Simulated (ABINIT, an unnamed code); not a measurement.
# Cd (Cadmium): electron-phonon coupling, part 4 of 6

Aim: phonons of metallic Cd (Cadmium) and how strongly they couple to the electrons.

ABINIT 10.8.3; DFT PBE, scalar-relativistic, plane waves, PseudoDojo norm-conserving pseudopotentials.

So far. Step 5 (Linear response at Γ): The acoustic modes at Γ come out as far as 2.5 cm⁻¹ from zero, where they should vanish, a small numerical error. Step 7 (Dispersion): All branches are real along the path. The relaxed cell has a = 3.004, c = 5.929 Å (conventional setting).

In doubt: a PseudoDojo file used here is known to give poor structures and forces, so the values of those runs are not to be relied on.

**10. Electron-phonon sums**

The double-delta sum over the Fermi surface is done by tetrahedra, which need no width.

Contents of eph.abi:

```
# electron-phonon driver
optdriver 7
eph_task 1
getwfk_filepath "nscfo_WFK"
getddb_filepath "all_DDB"
getdvdb_filepath "all_DVDB"
ddb_ngqpt 3 3 1
eph_intmeth 2
eph_fsewin 0.15
symdynmat 0
dipdip 0
dipquad 0
quadquad 0
ph_ngqpt 12 12 12
ph_nqshift 1
ph_qshift 0.0 0.0 0.0
ph_intmeth 1
ph_smear 3.0 meV
ph_ndivsm 8
ph_nqpath 8
ph_qpath 
    0.0 0.0 0.0
    0.5 0.0 0.0
    0.33333333 0.33333333 0.0
    0.0 0.0 0.0
    0.0 0.0 0.5
    0.5 0.0 0.5
    0.33333333 0.33333333 0.5
    0.0 0.0 0.5
prtphdos 0

# basis, mesh and filling
ecut 47.0
ngkpt 24 24 12
nshiftk 1
shiftk 0.0 0.0 0.0
istwfk *1
occopt 7
tsmear 0.01
nband 29
nstep 100
diemac 1000000.0
prtebands 0
prtgsr 0

# cell and atoms
acell 5.67680495 5.67680495 11.20359616
rprim 
    1.0 0.0 0.0
    -0.5 0.8660254038 0.0
    0.0 0.0 1.0
ntypat 1
znucl 48
natom 2
typat 1 1
xred 
    1/3 2/3 0.25
    2/3 1/3 0.75
pp_dirpath "./pseudo"
pseudos "Cd.upf"
```

Run with:

```bash
> mrgdv merge all_DVDB dfpt_gammao_POT1 dfpt_gammao_POT3 dfpt_qo_DS1_POT1 dfpt_qo_DS1_POT2 dfpt_qo_DS1_POT3 dfpt_qo_DS2_POT1 dfpt_qo_DS2_POT3
> OMP_NUM_THREADS=1 mpirun -n 16 abinit eph.abi > eph.log
```

eph.abo, the main output file:

```text
[banners, grids, parts of the stress and lines that vanish by symmetry left out]
- input  file    -> eph.abi
- output file    -> eph.abo
- root for input  files -> ephi
- root for output files -> epho

 Symmetries : space group P6_3/m m c (#194); Bravais hP (primitive hexag.)
================================================================================
 Values of the parameters that define the memory need of the present run
     intxc =       0    ionmov =       0      iscf =       7    lmnmax =       6
     lnmax =       6     mgfft =      72  mpssoang =       3    mqgrid =    3458
     natom =       2  nloc_mem =       1    nspden =       1   nspinor =       1
    nsppol =       1      nsym =      24    n1xccc =    2501    ntypat =       1
    occopt =       7   xclevel =       2
-    mband =          29        mffmem =           1         mkmem =          27
       mpw =        4837          nfft =       93312          nkpt =         427
================================================================================
================================================================================

--------------------------------------------------------------------------------
------------- Echo of variables that govern the present computation ------------
--------------------------------------------------------------------------------
-
- outvars: echo of selected default values
-   iomode0 =  0 , fftalg0 =312 , wfoptalg0 =  0
-
- outvars: echo of global parameters not present in the input file
-  max_nthreads =    1
-
 -outvars: echo values of preprocessed input variables --------
            acell      5.6768049500E+00  5.6768049500E+00  1.1203596160E+01 Bohr
              amu      1.12411000E+02
        ddb_ngqpt        3    3    1
           dipdip           0
          dipquad           0
             ecut      4.70000000E+01 Hartree
       eph_fsewin      1.50000000E-01 Hartree
-          fftalg         312
           istwfk        1    0    0    0    0    0    0    0    0    0
                         0    0    1    0    0    0    0    0    0    0
                         0    0    0    0    0    0    0    0    0    0
                         0    0    0    0    0    0    0    0    0    0
                         0    0    0    0    0    0    0    0    0    0
                       outvar_i_n : Printing only first  50 k-points.
              ixc     -101130
              kpt      0.00000000E+00  0.00000000E+00  0.00000000E+00
                       4.16666667E-02  0.00000000E+00  0.00000000E+00
                       8.33333333E-02  0.00000000E+00  0.00000000E+00
                       1.25000000E-01  0.00000000E+00  0.00000000E+00
                       [...]
                       outvar_i_n : Printing only first  50 k-points.
         kptrlatt       24    0    0      0   24    0      0    0   12
          kptrlen      1.34443154E+02
P           mkmem          27
            natom           2
            nband          29
            ngfft          36      36      72
             nkpt         427
            nstep         100
             nsym          24
           ntypat           1
              occ      2.000000  2.000000  2.000000  2.000000  2.000000  2.000000
                       2.000000  2.000000  2.000000  2.000000  2.000000  2.000000
                       2.000000  2.000000  2.000000  2.000000  2.000000  2.000000
                       2.000000  2.000000  0.000000  0.000000  0.000000  0.000000
                       [...]
                       prtocc : prtvol=0, do not print more k-points.
           occopt           7
        optdriver           7
       ph_intmeth        1
        ph_ndivsm           8
         ph_ngqpt       12   12   12
        ph_nqpath           8
         ph_smear      1.10247967E-04 Hartree
        prtebands           0
           prtgsr           0
         prtphdos           0
         quadquad           0
            rprim      1.0000000000E+00  0.0000000000E+00  0.0000000000E+00
                      -5.0000000000E-01  8.6602540380E-01  0.0000000000E+00
                       0.0000000000E+00  0.0000000000E+00  1.0000000000E+00
          spgroup         194
        symdynmat        0
           symrel      1  0  0   0  1  0   0  0  1      -1  0  0   0 -1  0   0  0 -1
                       0  1  0   1  0  0   0  0  1       0 -1  0  -1  0  0   0  0 -1
                       1  1  0  -1  0  0   0  0  1      -1 -1  0   1  0  0   0  0 -1
                      -1  0  0   1  1  0   0  0  1       1  0  0  -1 -1  0   0  0 -1
                       [...]
            tnons      0.0000000  0.0000000  0.0000000     0.0000000  0.0000000  0.0000000
                       0.0000000  0.0000000  0.5000000     0.0000000  0.0000000  0.5000000
                       0.0000000  0.0000000  0.5000000     0.0000000  0.0000000  0.5000000
                       0.0000000  0.0000000  0.0000000     0.0000000  0.0000000  0.0000000
                       [...]
            typat      1  1
              wtk        0.00014    0.00087    0.00087    0.00087    0.00087    0.00087
                         0.00087    0.00087    0.00087    0.00087    0.00087    0.00087
                         0.00043    0.00087    0.00174    0.00174    0.00174    0.00174
                         0.00174    0.00174    0.00174    0.00174    0.00174    0.00174
                       [...]
                       outvars : Printing only first  50 k-points.
           xangst     -5.5585828685E-17  1.7343808826E+00  1.4821719410E+00
                       1.5020179041E+00  8.6719044129E-01  4.4465158230E+00
            xcart     -1.0504199270E-16  3.2775048661E+00  2.8008990400E+00
                       2.8384024750E+00  1.6387524330E+00  8.4026971200E+00
             xred      3.3333333333E-01  6.6666666667E-01  2.5000000000E-01
                       6.6666666667E-01  3.3333333333E-01  7.5000000000E-01
            znucl       48.00000

================================================================================

 chkinp: Checking input parameters for consistency.

================================================================================
== DATASET  1 ==================================================================
-   mpi_nproc: 16, omp_nthreads: 1 (-1 if OMP is not activated)

--- !DatasetInfo
iteration_state: {dtset: 1, }
dimensions: {natom: 2, nkpt: 427, mband: 29, nsppol: 1, nspinor: 1, nspden: 1, mpw: 4837, }
cutoff_energies: {ecut:  47.0, pawecutdg:  -1.0, }
electrons: {nelect:   4.00000000E+01, charge:   0.00000000E+00, occopt:   7.00000000E+00, tsmear:   1.00000000E-02, }
meta: {optdriver: 7, eph_task: 1, }
...

 mkfilename: getwfk from: nscfo_WFK

 mkfilename: getddb from: all_DDB

 mkfilename: getdvdb from: all_DVDB

- Reading GS states from WFK file: nscfo_WFK
- Reading DDB from file: all_DDB
- Reading DVDB from file: all_DVDB

  ==== Info on the Cryst% object ====
 Real(R)+Recip(G) space primitive vectors, cartesian coordinates (Bohr,Bohr^-1):
 R(1)=  5.6768050  0.0000000  0.0000000  G(1)=  0.1761554  0.1017034  0.0000000
 R(2)= -2.8384025  4.9162573  0.0000000  G(2)=  0.0000000  0.2034068  0.0000000
 R(3)=  0.0000000  0.0000000 11.2035962  G(3)=  0.0000000  0.0000000  0.0892571
 Unit cell volume ucvol=  3.1267706E+02 bohr^3
 Angles (23,13,12)=  9.00000000E+01  9.00000000E+01  1.20000000E+02 degrees
 Time-reversal symmetry is present
 Reduced atomic positions [iatom, xred, symbol]:
    1)    0.3333333  0.6666667  0.2500000  Cd
    2)    0.6666667  0.3333333  0.7500000  Cd

 DDB file with 3 blocks has been read.
- Cannot find dielectric tensor and Born effective charges in DDB file: all_DDB
 Values initialized with zeros.
- Cannot find quadrupole tensor in DDB file: all_DDB
 Values initialized with zeros.
       Homogeneous q point set in the B.Z.
 Grid q points  :        9
  1)   0.00000000E+00  0.00000000E+00  0.00000000E+00
  2)   3.33333333E-01  0.00000000E+00  0.00000000E+00
  3)  -3.33333333E-01  0.00000000E+00  0.00000000E+00
  4)   0.00000000E+00  3.33333333E-01  0.00000000E+00
  5)   3.33333333E-01  3.33333333E-01  0.00000000E+00
  6)  -3.33333333E-01  3.33333333E-01  0.00000000E+00
  7)   0.00000000E+00 -3.33333333E-01  0.00000000E+00
  8)   3.33333333E-01 -3.33333333E-01  0.00000000E+00
  9)  -3.33333333E-01 -3.33333333E-01  0.00000000E+00

 The interatomic forces have been obtained

--- Pseudopotential description ------------------------------------------------
- pspini: atom type   1  psp file is ./pseudo/Cd.upf

   1.85316290E+03                                ecore*ucvol(ha*bohr**3)
--------------------------------------------------------------------------------

 Linear tetrahedron method.
 Mesh step:  10.0 (meV) with npts: 13456
 From emin: ***** to emax:  31.6 (eV)
 Number of k-points in the IBZ: 427
 Fermi level:   9.48563167E+00 (eV)
 Total electron DOS at Fermi level in states/eV:   5.18362109E-01
 Total number of electrons at eF:   40.0

- Writing electron DOS to file: epho_EDOS

 ==== Fermi surface info ====
 FS integration done with tetrahedron method
 Total number of k-points in the full mesh: 6912
 For spin: 1
    Number of BZ k-points close to the Fermi surface: 6768 [ 97.9 %]
    Maximum number of bands crossing the Fermi level: 6
    min band: 19
    Max band: 24

 q-point =    0.000000E+00    0.000000E+00    0.000000E+00
 Mode number    Frequency (Ha)  Linewidth (Ha)  Lambda(q,n)
    1        0.000000E+00    0.000000E+00    0.000000E+00
    2        0.000000E+00    0.000000E+00    0.000000E+00
    3        0.000000E+00    0.000000E+00    0.000000E+00
    4        1.318644E-04    9.171280E-08    1.190258E-01
    5        1.318644E-04    9.236322E-08    1.198700E-01
    6        3.557703E-04    1.955171E-08    3.485873E-03

 q-point =    3.333333E-01    0.000000E+00    0.000000E+00
 Mode number    Frequency (Ha)  Linewidth (Ha)  Lambda(q,n)
    1        7.198252E-05    1.127426E-07    4.910211E-01
    2        2.438604E-04    6.919530E-07    2.625792E-01
    3        2.740236E-04    1.337561E-08    4.019793E-03
    4        2.815488E-04    5.301352E-09    1.509195E-03
    5        5.539239E-04    4.234185E-07    3.114124E-02
    6        5.701683E-04    5.923826E-07    4.112087E-02

 q-point =    3.333333E-01    3.333333E-01    0.000000E+00
 Mode number    Frequency (Ha)  Linewidth (Ha)  Lambda(q,n)
    1        1.159395E-04    3.177001E-07    5.333603E-01
    2        1.159395E-04    3.362782E-07    5.645495E-01
    3        5.096265E-04    7.738580E-07    6.723934E-02
    4        5.366743E-04    2.377246E-06    1.862596E-01
    5        5.366743E-04    2.619219E-06    2.052185E-01
    6        5.438471E-04    1.759834E-06    1.342717E-01

 lambda=   0.9569

== END DATASET(S) ==============================================================
================================================================================

 -outvars: echo values of variables after computation
            acell      5.6768049500E+00  5.6768049500E+00  1.1203596160E+01 Bohr
           etotal      0.0000000000E+00
            fcart      0.0000000000E+00  0.0000000000E+00  0.0000000000E+00
           strten      0.0000000000E+00  0.0000000000E+00  0.0000000000E+00
================================================================================
```

Hardware: 16 MPI ranks of Arm Neoverse N1, shared host.

This step gave:

* electron-phonon coupling constant: 0.9569
* density of states at the Fermi level: 0.5184 states/eV/cell
* logarithmic mean frequency weighted by the coupling: 48 K

Couplings of single modes at the solved wavevectors; frequencies and widths converted from Hartree. Mode couplings:

```csv
q (fractions),mode,frequency (cm⁻¹),lambda,linewidth (GHz)
0 0 0,4,28.9,0.119,0.6
0 0 0,5,28.9,0.1199,0.61
0 0 0,6,78.1,0.0035,0.13
0.3333 0 0,1,15.8,0.491,0.74
0.3333 0 0,2,53.5,0.2626,4.55
0.3333 0 0,3,60.1,0.004,0.09
0.3333 0 0,4,61.8,0.0015,0.03
0.3333 0 0,5,121.6,0.0311,2.79
0.3333 0 0,6,125.1,0.0411,3.9
0.3333 0.3333 0,1,25.4,0.5334,2.09
0.3333 0.3333 0,2,25.4,0.5645,2.21
0.3333 0.3333 0,3,111.9,0.0672,5.09
0.3333 0.3333 0,4,117.8,0.1863,15.64
0.3333 0.3333 0,5,117.8,0.2052,17.23
0.3333 0.3333 0,6,119.4,0.1343,11.58
```

The run also writes an interpolated α²F; it is smeared by 3 meV, which distorts soft spectra, and is not used here.

λ sums to 0.96 on the q mesh, where the acoustic modes at Γ count as zero; the strongest single coupling, 0.56, is that of mode 2 at q = (0.3333 0.3333 0) (the Gaussian sums give totals of 0.82 and 1.1).

(Continued in part 5 of 6.)

[Host names and launcher messages were left out of these logs when they were recorded.]

[Logs are printed without paths, hosts, clocks, repeated set-up lines and the standing remarks that a program may print on its own settings, such as how far it seeks lower states.]

[Hosts, paths, dates, database ids (printed as entryN), source tags and the programs' standing remarks are cut or masked in the printed files.]
